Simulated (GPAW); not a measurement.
# O K-edge XANES of InHO2 (Pnnm), part 2 of 2

What does one-electron theory with a core hole give for the O K edge of InHO2 (Pnnm)?

GPAW 26.7.0; X-ray absorption from dipole matrix elements to empty bands, plane-wave PAW LDA.

So far. Step 2 (The field without a hole): The mesh shows a gap of 1.90 eV, so the hole is first treated in a charged cell, without the excited electron. Step 3 (Spectrum without a core hole, O atom 3): Main maxima below 24 eV (height): 4.1 eV (1.82), 8.8 eV (2.30) and 12.0 eV (1.79). A K edge sees empty p states on the absorber.

**5. Spectrum with FCH, O atom 3**

The holes are 5.6 Å apart. In GPAW the data set carries the hole's charge, so charge=0 means a charged cell and charge=-1 a neutral one. The excited electron is left out and a uniform background balances the charge. After the field has converged, empty bands are computed with the density fixed and the dipole matrix elements are summed.

The input, xas.py:

```python
import numpy as np
from ase import Atoms
from ase.parallel import parprint, paropen
from gpaw import GPAW, PW, FermiDirac, Mixer, MixerDif, setup_paths
from gpaw.test import gen
setup_paths.insert(0, '.')
gen('O', name='fch1s', xcname='LDA', corehole=(1, 0, 1), write_xml=True)
from gpaw.mpi import world
world.barrier()

atoms = Atoms('In4O8H4',
    cell=[[-4.52393272, 0, -3.28850539],
     [4.52393272, 0, -3.28850539],
     [0, -5.28057867, -3.28850539]],
    scaled_positions=[[0, 0, 0],
     [0.5, 0.5, 0],
     [0.75, 0.25, 0.5],
     [0.25, 0.75, 0.5],
     [0.92548772, 0.70514365, 0.36936863],
     [0.42548772, 0.20514365, 0.36936863],
     [0.07451228, 0.29485635, 0.63063137],
     [0.57451228, 0.79485635, 0.63063137],
     [0.45514365, 0.17548772, 0.86936863],
     [0.95514365, 0.67548772, 0.86936863],
     [0.04485635, 0.32451228, 0.13063137],
     [0.54485635, 0.82451228, 0.13063137],
     [0.25, 0.25, 0.5],
     [0.75, 0.75, 0.5],
     [0.5, 0, 0],
     [0, 0.5, 0]],
    pbc=True)
atoms.calc = calc = GPAW(legacy_gpaw=True, mode=PW(500, force_complex_dtype=True), xc='LDA', setups={4: 'fch1s'},
    kpts={'size': (4, 4, 4), 'gamma': True}, occupations=FermiDirac(0.02),
    charge=0, mixer=Mixer(0.1, 5, 50), maxiter=150,
    convergence={'density': 0.0001, 'eigenstates': 1e-6}, txt='scf.txt')
energy = atoms.get_potential_energy() + calc.get_reference_energy()
ef = calc.get_fermi_level()
out = dict(energy=energy, fermi=ef, forces=atoms.get_forces().tolist())
parprint(f'all-electron energy {energy:.4f} eV, Fermi level {ef:.4f} eV')
ev = np.array([[calc.get_eigenvalues(k, s) for k in range(len(calc.get_ibz_k_points()))] for s in range(calc.get_number_of_spins())])
out['homo'], out['lumo'], out['counts'] = ev[ev < ef].max(), ev[ev > ef].min(), sorted(set((ev < ef).sum((0, 2)).tolist()))
out['filled'] = (ev[:, 0] < ef).sum(1).tolist()

from ase.units import Ha
from gpaw.xas import dipole_matrix_elements
nb = int(calc.get_number_of_electrons() / 2) + 96
top, nb = nb, nb + 8 + nb // 12
nscf = calc.fixed_density(kpts={'size': (5, 5, 5), 'gamma': True}, nbands=nb,
    convergence={'bands': top, 'eigenstates': 5e-3}, maxiter=60, txt='nscf.txt')
cell = atoms.cell.array
ops = [cell.T @ U.T @ np.linalg.inv(cell.T) for U in nscf.wfs.kd.symmetry.op_scc]
filled = [52]  # bands filled in the ground state, by spin
E = np.arange(-6, 34, 0.1)
fwhm = np.interp(E, [4, 25], [0.9, 3.5])
Y, X, zero, highest = 0, 0, 1e9, 1e9
for spin in range(nscf.get_number_of_spins()):
    wfs = nscf.wfs
    mine = wfs.bd.get_slice()  # this rank's bands
    A = dipole_matrix_elements(wfs.setups[4])
    eps = np.zeros((wfs.kd.nibzkpts, nb))
    d = np.zeros((3, A.shape[1], wfs.kd.nibzkpts, nb), complex)
    for kpt in wfs.kpt_u:
        if kpt.s == spin and 4 in kpt.P_ani:
            eps[kpt.k, mine] = kpt.eps_n * Ha
            d[:, :, kpt.k, mine] = (kpt.weight * wfs.nspins / 2) ** 0.5 * np.inner(A, kpt.P_ani[4])
    world.sum(eps)
    world.sum(d)
    T = np.einsum('amkn,bmkn->abkn', d, d.conj()).real
    T = sum(np.einsum('ai,ijkn,bj->abkn', R, T, R) for R in ops) / len(ops)
    empty = np.ones_like(eps, bool) & (np.arange(nb) >= filled[spin])
    zero, highest = min(zero, eps[empty].min()), min(highest, eps[:, top - 1].min())
    lines = [(eps, T, empty)] if spin == 0 else lines + [(eps, T, empty)]
for eps, T, empty in lines:
    f = np.einsum('aakn->akn', T).reshape(3, -1)
    x = eps.ravel() - zero
    w = np.interp(x, E, fwhm) / 2.35482
    g = np.exp(-0.5 * ((E[:, None] - x) / w) ** 2) / (w * (2 * np.pi) ** 0.5)
    Y = Y + (f * empty.ravel()) @ g.T
    X = X + (f * ~empty.ravel()) @ g.T
out.update(E=E.round(2).tolist(), xas=Y.tolist(), xes=X.tolist(), zero=zero, valid=highest - zero, nk=len(eps), nb=nb)
for i in range(0, len(E), 10):
    parprint(f'{E[i]:7.2f}', *(f'{v:10.3e}' for v in Y[:, i]))
import json
with paropen('out.json', 'w') as f:
    json.dump(out, f)
```

Started as:

```
OMP_NUM_THREADS=1 mpirun -n 4 gpaw python xas.py
```

Numbers of over 12 decimals in the logs are rounded to 6 here.

The program printed:

```text
Input parameters:
  convergence: {density: 0.0001,
                eigenstates: 1e-06}
  kpts: {gamma: True,
         size: (4, 4, 4)}
  maxiter: 150
  mixer: {backend: pulay,
          beta: 0.1,
          method: separate,
          nmaxold: 5,
          weight: 50}
  mode: {ecut: 500.0,
         force_complex_dtype: True,
         name: pw}
  occupations: {fixmagmom: False,
                name: fermi-dirac,
                width: 0.02}
  setups: {4: fch1s}

Initialize ...

[... PAW data sets ...]

Reference energy: -655058.275341  # eV

Spin-paired calculation

[... convergence settings ...]
Symmetries present (total): 2
  [... symmetry matrices ...]

64 k-points: 4 x 4 x 4 Monkhorst-Pack grid + [1/8,1/8,1/8]
24 k-points in the irreducible part of the Brillouin zone
       k-points in crystal coordinates                weights
   0:     0.00000000    0.00000000    0.00000000          1/64
   1:     0.00000000    0.00000000    0.25000000          2/64
   2:     0.00000000    0.00000000    0.50000000          1/64
   3:     0.25000000   -0.25000000   -0.25000000          2/64
   4:     0.25000000   -0.25000000    0.00000000          2/64
   5:     0.25000000   -0.25000000    0.25000000          2/64
   6:     0.25000000   -0.25000000    0.50000000          2/64
   7:     0.25000000    0.00000000   -0.25000000          4/64
   8:     0.25000000    0.00000000    0.00000000          4/64
   9:     0.25000000    0.00000000    0.25000000          4/64
          ...
  23:     0.50000000    0.50000000    0.50000000          1/64

Wave functions: Plane wave expansion
  Cutoff energy: 500.000 eV
  Number of coefficients (min, max): 3964, 4006
  Pulay-stress correction: 0.000000 eV/Ang^3 (de/decut=0.000000)
  Using FFTW library
  Wavefunction extrapolation:
    Improved wavefunction reuse through dual PAW basis

Occupation numbers: Fermi-Dirac:
  width: 0.0200  # eV

Eigensolver
   Davidson(niter=2)

Densities:
  Coarse grid: 35*35*35 grid
  Fine grid: 70*70*70 grid
  Total Charge: 1.000000

Density mixing:
  Method: separate
  Backend: pulay
  Linear mixing parameter: 0.1
  old densities: 5
  Width of damping distribution: 1.1
  Damping of long wavelength oscillations: 50

[... Hamiltonian set-up ...]
Number of atoms: 16
Number of atomic orbitals: 72
Number of bands in calculation: 67
Number of valence electrons: 104
Bands to converge: occupied

... initialized

Initializing position-dependent things.

Density initialized from atomic densities
Creating initial wave functions:
  67 bands from LCAO basis set

               In

          H       O  H

               In
            O H
                O O
        In         In
          O
            O H
                O

          O

Atomic positions and initial magnetic moments

Positions:
   0 In     0.000000    0.000000    0.000000    ( 0.0000,  0.0000,  0.0000)
   1 In     0.000000    0.000000   -3.288505    ( 0.0000,  0.0000,  0.0000)
   2 In    -2.261966   -2.640289   -4.932758    ( 0.0000,  0.0000,  0.0000)
   3 In     2.261966   -2.640289   -4.932758    ( 0.0000,  0.0000,  0.0000)
   4 O     -0.996822   -1.950480   -6.577011    ( 0.0000,  0.0000,  0.0000)
   5 O     -0.996822   -1.950480   -3.288505    ( 0.0000,  0.0000,  0.0000)
   6 O      0.996822   -3.330099   -3.288505    ( 0.0000,  0.0000,  0.0000)
[...]
13 H      0.000000   -2.640289   -6.577011    ( 0.0000,  0.0000,  0.0000)
  14 H     -2.261966    0.000000   -1.644253    ( 0.0000,  0.0000,  0.0000)
  15 H      2.261966    0.000000   -1.644253    ( 0.0000,  0.0000,  0.0000)

Unit cell:
           periodic     x           y           z      points  spacing
  1. axis:    yes   -4.523933    0.000000   -3.288505    35     0.1357
  2. axis:    yes    4.523933    0.000000   -3.288505    35     0.1357
  3. axis:    yes    0.000000   -5.280579   -3.288505    35     0.1509

  Lengths:   5.592874   5.592874   6.220834
  Angles:   71.891150  71.891150 107.972221

Effective grid spacing dv^(1/3) = 0.1542

iter:   1  -134.474286
iter:   2  -127.795920   -1.15  -0.95
iter:   3  -119.535887   -0.55  -1.04
iter:   4  -119.263887   -2.11  -1.38
iter:   5  -119.130786   -2.17  -1.50
iter:   6  -119.065831   -2.52  -2.11
iter:   7  -119.023915   -3.19  -2.23
iter:   8  -119.022731c  -4.50  -2.55
iter:   9  -119.019285c  -3.81  -2.63
iter:  10  -119.019191c  -4.64  -3.12
iter:  11  -119.019045c  -5.42  -3.33
iter:  12  -119.019043c  -6.25c -3.56
iter:  13  -119.019036c  -6.13c -3.69
iter:  14  -119.019034c  -6.61c -3.98
iter:  15  -119.019026c  -6.84c -4.07c

Converged after 15 iterations.

Dipole moment: (0.202152, 0.168752, -0.207027) |e|*Ang

Energy contributions relative to reference atoms: (reference = -655058.275341)

Kinetic:       +120.582493
Potential:     -133.005867
External:        +0.000000
XC:            -106.621534
Entropy (-ST):   -0.000000
Local:           +0.025883
SIC:             +0.000000
--------------------------
Free energy:   -119.019026
Extrapolated:  -119.019026

Showing only first 2 kpts
 Kpt  Band  Eigenvalues  Occupancy
  0    50      4.24598    2.00000
  0    51      4.53017    2.00000
  0    52      6.10846    0.00000
  0    53      9.97375    0.00000

  1    50      4.29992    2.00000
  1    51      4.52245    2.00000
  1    52      7.11670    0.00000
[...]
Fermi level: 5.10177

Gap: 1.578 eV
Transition (v -> c):
  (s=0, k=0, n=51, [0.00, 0.00, 0.00]) -> (s=0, k=0, n=52, [0.00, 0.00, 0.00])
No difference between direct/indirect transitions

Forces in eV/Ang:
  0 In    1.08545    1.90841    0.00000
  1 In   -0.02050   -0.17689    0.00000
  2 In   -1.23953   -0.68046    1.50301
  3 In   -1.23953   -0.68046   -1.50301
  4 O    -0.51467    0.60392    0.00000
  5 O    -0.27967   -0.06788    0.00000
  6 O     0.92251    0.28701    0.00000
[...]
13 H     3.26371   -2.17713    0.00000
 14 H    -0.05972    0.13627   -0.15227
 15 H    -0.05972    0.13627    0.15227
Scalar-relativistic atomic LDA calculation for O (Oxygen, Z=8)
Core hole in 1s state (1s occupation: 1.0)
300 radial gridpoints.
|------------------------------------------------|
|------------------------------------------------|
[... the atom generator's iteration count ...]

Energy contributions:
-------------------------
Kinetic:      +54.046737
XC:            -5.876031
Potential:   -102.458324
-------------------------
Total:        -54.287618

state      eigenvalue         ekin         rmax
-----------------------------------------------
1s^1.0 :   -21.731873    30.611423        0.127
2s^2.0 :    -1.594915     4.066245        0.801
2p^4.0 :    -1.067100     3.825706        0.682
-----------------------------------------------
(units: Bohr and Hartree)

Generating PAW setup
Kinetic energy of the core from tauc = 30.636371
Cutoffs:
rc(s)=1.300
rc(p)=1.130
rc(d)=1.170
rc(vbar)=1.300
rc(comp)=1.260
rc(nct)=1.300

Kinetic energy of the core states: 30.611423
Charge: 1.0
Core electrons: 1.0
Valence electrons: 6.0
Pseudo-core charge: 0.000198
Shape function alpha=6.299
Pseudo-electron charge 5.280306
state    eigenvalue         norm
--------------------------------
2s(2) :    -1.594915     1.065643
*s    :    -0.594915
2p(4) :    -1.067100     0.787205
*p    :    -0.067100
*d    :     0.000000
--------------------------------

Diagonalizing with gridspacing h=0.050

state   all-electron     PAW
-------------------------------
2s:      -1.594915    -1.596334
2p:      -1.067100    -1.073375
*d:                   -0.060686
*f:                   -0.013559
-------------------------------
<dir> UserWarning: Initial realspace grid (30,30,35) inconsistent with symmetries.
  warnings.warn(
<dir> UserWarning: Using symmetrized grid: (35,35,35).

  warnings.warn('Using symmetrized grid: ({},{},{}).\n'.format(*N_c))
<dir> UserWarning: Initial realspace grid (30,30,35) inconsistent with symmetries.
  warnings.warn(
<dir> UserWarning: Using symmetrized grid: (35,35,35).

  warnings.warn('Using symmetrized grid: ({},{},{}).\n'.format(*N_c))
<dir> UserWarning: Initial realspace grid (30,30,35) inconsistent with symmetries.
  warnings.warn(
<dir> UserWarning: Initial realspace grid (30,30,35) inconsistent with symmetries.
  warnings.warn(
<dir> UserWarning: Using symmetrized grid: (35,35,35).

  warnings.warn('Using symmetrized grid: ({},{},{}).\n'.format(*N_c))
<dir> UserWarning: Using symmetrized grid: (35,35,35).

  warnings.warn('Using symmetrized grid: ({},{},{}).\n'.format(*N_c))
all-electron energy -655177.2944 eV, Fermi level 5.1018 eV
[...]
31.00  5.040e-05  6.646e-05  4.341e-05
  32.00  5.003e-05  5.768e-05  4.918e-05
  33.00  4.907e-05  4.826e-05  4.906e-05
```

Elapsed: 2.7 min, on 4 MPI ranks of Intel Xeon Platinum 8375C at 2.90GHz (Ice Lake), shared host; peak memory 0.53 GiB.

The O K spectrum, O atom 3, full core hole (charged cell) (energy from the lowest empty level; intensity scaled to a mean of 1 over the first 20 eV; polarised curves are means over the symmetry-equivalent atoms):

```
E (eV)  isotropic  ε ∥ x  ε ∥ y  ε ∥ z
  -2.0       0.00   0.00   0.00   0.00
  -1.5       0.00   0.00   0.00   0.00
  -1.0       0.00   0.00   0.00   0.00
  -0.5       0.00   0.00   0.00   0.00
   0.0       0.00   0.01   0.00   0.00
   0.5       0.03   0.04   0.03   0.02
   1.0       0.07   0.08   0.06   0.06
   1.5       0.17   0.18   0.16   0.17
   2.0       0.33   0.35   0.31   0.34
   2.5       0.58   0.54   0.55   0.64
   3.0       1.05   0.90   1.06   1.18
   3.5       1.77   1.22   1.76   2.33
   4.0       2.28   1.28   2.34   3.22
   4.5       1.66   1.09   1.63   2.24
   5.0       0.98   0.86   0.92   1.15
   5.5       0.67   0.63   0.61   0.77
   6.0       0.93   0.81   0.79   1.20
   6.5       1.31   1.04   1.19   1.69
   7.0       1.47   1.13   1.51   1.78
   7.5       1.72   1.42   1.87   1.86
   8.0       2.17   2.03   2.39   2.10
   8.5       2.40   2.54   2.68   2.00
   9.0       2.35   2.94   2.60   1.52
   9.5       2.34   3.48   2.45   1.09
  10.0       2.36   3.95   2.26   0.86
  10.5       2.14   3.81   1.89   0.72
  11.0       1.66   2.98   1.42   0.59
  11.5       1.17   2.02   1.03   0.47
  12.0       0.84   1.35   0.80   0.39
  12.5       0.64   0.94   0.64   0.35
  13.0       0.50   0.65   0.52   0.33
  13.5       0.41   0.44   0.44   0.35
  14.0       0.38   0.32   0.41   0.42
  14.5       0.41   0.27   0.42   0.54
  15.0       0.46   0.27   0.46   0.65
  15.5       0.50   0.29   0.49   0.71
  16.0       0.50   0.31   0.51   0.69
  16.5       0.48   0.33   0.51   0.61
  17.0       0.46   0.35   0.49   0.52
  17.5       0.45   0.38   0.49   0.47
  18.0       0.46   0.43   0.48   0.46
  18.5       0.48   0.47   0.49   0.47
  19.0       0.50   0.51   0.49   0.49
  19.5       0.52   0.53   0.49   0.52
  20.0       0.53   0.55   0.51   0.55
  20.5       0.56   0.56   0.53   0.58
  21.0       0.60   0.59   0.58   0.63
  21.5       0.66   0.63   0.64   0.70
  22.0       0.73   0.68   0.72   0.80
  22.5       0.82   0.74   0.80   0.91
  23.0       0.91   0.80   0.88   1.05
  23.5       1.00   0.85   0.95   1.19
  24.0       1.08   0.89   1.01   1.35
  24.5       1.15   0.91   1.06   1.49
  25.0       1.21   0.92   1.09   1.62
  25.5       1.25   0.93   1.12   1.70
  26.0       1.27   0.94   1.13   1.73
  26.5       1.26   0.95   1.14   1.69
  27.0       1.22   0.95   1.14   1.56
  27.5       1.16   0.94   1.15   1.38
  28.0       1.08   0.93   1.15   1.17
  28.5       1.01   0.91   1.16   0.96
  29.0       0.95   0.88   1.17   0.79
  29.5       0.91   0.86   1.17   0.68
  30.0       0.88   0.84   1.16   0.64
  30.5       0.88   0.83   1.14   0.66
  31.0       0.88   0.83   1.09   0.71
  31.5       0.87   0.83   1.03   0.77
  32.0       0.86   0.82   0.95   0.81
```

Main maxima below 24 eV (height): 4.0 eV (2.28), 8.6 eV (2.41) and 15.8 eV (0.50). 

The hole costs E(hole) − E(ground) = 527.36 eV, and the lowest empty level of the hole cell on the spectrum's mesh lies at 6.11 eV, which puts the zero at 533.47 eV. One term is added: -8.83 eV, since the hole is spin-paired here and a spin-polarised one costs that much less in the free atom (computed apart). The photon energy is then 524.64 eV. The functional and the charged cell's background leave an error in such absolute values: in the free atom LDA prices this hole 4.1 eV below PBE (computed apart), and PBE is itself good to a few eV.

**6. With and without the hole**

Both curves are counted from their own zero, so only the shift of weight within the empty states shows.

```
E (eV)  no hole   FCH
  -2.0     0.00  0.00
  -1.0     0.00  0.00
   0.0     0.00  0.00
   1.0     0.09  0.07
   2.0     0.25  0.33
   3.0     0.75  1.05
   4.0     1.79  2.28
   5.0     1.08  0.98
   6.0     0.72  0.93
   7.0     1.06  1.47
   8.0     1.76  2.17
   9.0     2.27  2.35
  10.0     1.74  2.36
  11.0     1.64  1.66
  12.0     1.79  0.84
  13.0     1.42  0.50
  14.0     0.81  0.38
  15.0     0.63  0.46
  16.0     0.58  0.50
  17.0     0.49  0.46
  18.0     0.45  0.46
  19.0     0.45  0.50
  20.0     0.45  0.53
  21.0     0.47  0.60
  22.0     0.53  0.73
  23.0     0.62  0.91
  24.0     0.74  1.08
  25.0     0.89  1.21
  26.0     1.01  1.27
  27.0     1.06  1.22
  28.0     1.00  1.08
  29.0     0.90  0.95
  30.0     0.84  0.88
  31.0     0.83  0.88
  32.0     0.83  0.86
```

With each curve scaled to its own mean, the area from −2 to 6 eV with the hole is 5.0 against 4.2, and the centre of weight from −1 to 20 eV moves by -0.7 eV: the hole pulls the absorber's empty states down.

**7. Outcome**

| Quantity | Value |
| --- | --- |
| absorber and edge | O K, atom 3 of the ground-state input (counted from 1) |
| surroundings | 1 H at 1.21 Å and 3 In at 2.19 Å (distorted tetrahedral, site symmetry m) |
| highest intensity below 16 eV | 8.6 eV above the zero, height 2.41 |
| photon energy of the zero, with the added terms | 524.6 eV (raw 533.5 eV; LDA puts this hole about 4 eV below PBE, itself good to a few eV) |

The O K edge of atom 3, with 1 H at 1.21 Å and 3 In at 2.19 Å (distorted tetrahedral, site symmetry m), has its highest intensity of the first 16 eV at 8.6 eV above the zero, near 533 eV in photon energy (LDA puts this hole about 4 eV below PBE, itself good to a few eV), 2.4 times the mean level of the first 20 eV (Gaussian full width 0.9 eV up to 4 eV, rising linearly to 3.5 eV at 25 eV). With each curve scaled to its own mean, the area from −2 to 6 eV with the hole is 5.0 against 4.2, and the centre of weight from −1 to 20 eV moves by -0.7 eV: the hole pulls the absorber's empty states down. At the O K edge of atom 3 polarisation matters most near 10.3 eV, where the curves differ by 3.2 on this scale. The holes are only 5.6 Å apart, so the shape is probably not converged with cell size; no larger cell was run here. The mesh is coarse (0.26 Å⁻¹ between points), so small maxima may be mesh ripples. The structure is a computed Materials Project entry and may be a hypothetical form.

[Banner, clock and machine lines of the logs are left out without a mark of their own.]

[Logs are printed without paths, hosts, clocks, repeated set-up lines and the standing remarks that a program may print on its own settings, such as how far it seeks lower states.]

[Hosts, paths, dates, database ids (printed as entryN), source tags and the programs' standing remarks are cut or masked in the printed files.]

[Lists of maxima count a maximum above −3 eV only where it reaches 4 % of the highest in the window and stands out from its surroundings by 2 % of it (1.5 % where it reaches 55 %); shoulders and weaker maxima are passed over, and of the rest the first, up to two pre-edge ones and the few strongest are named.]
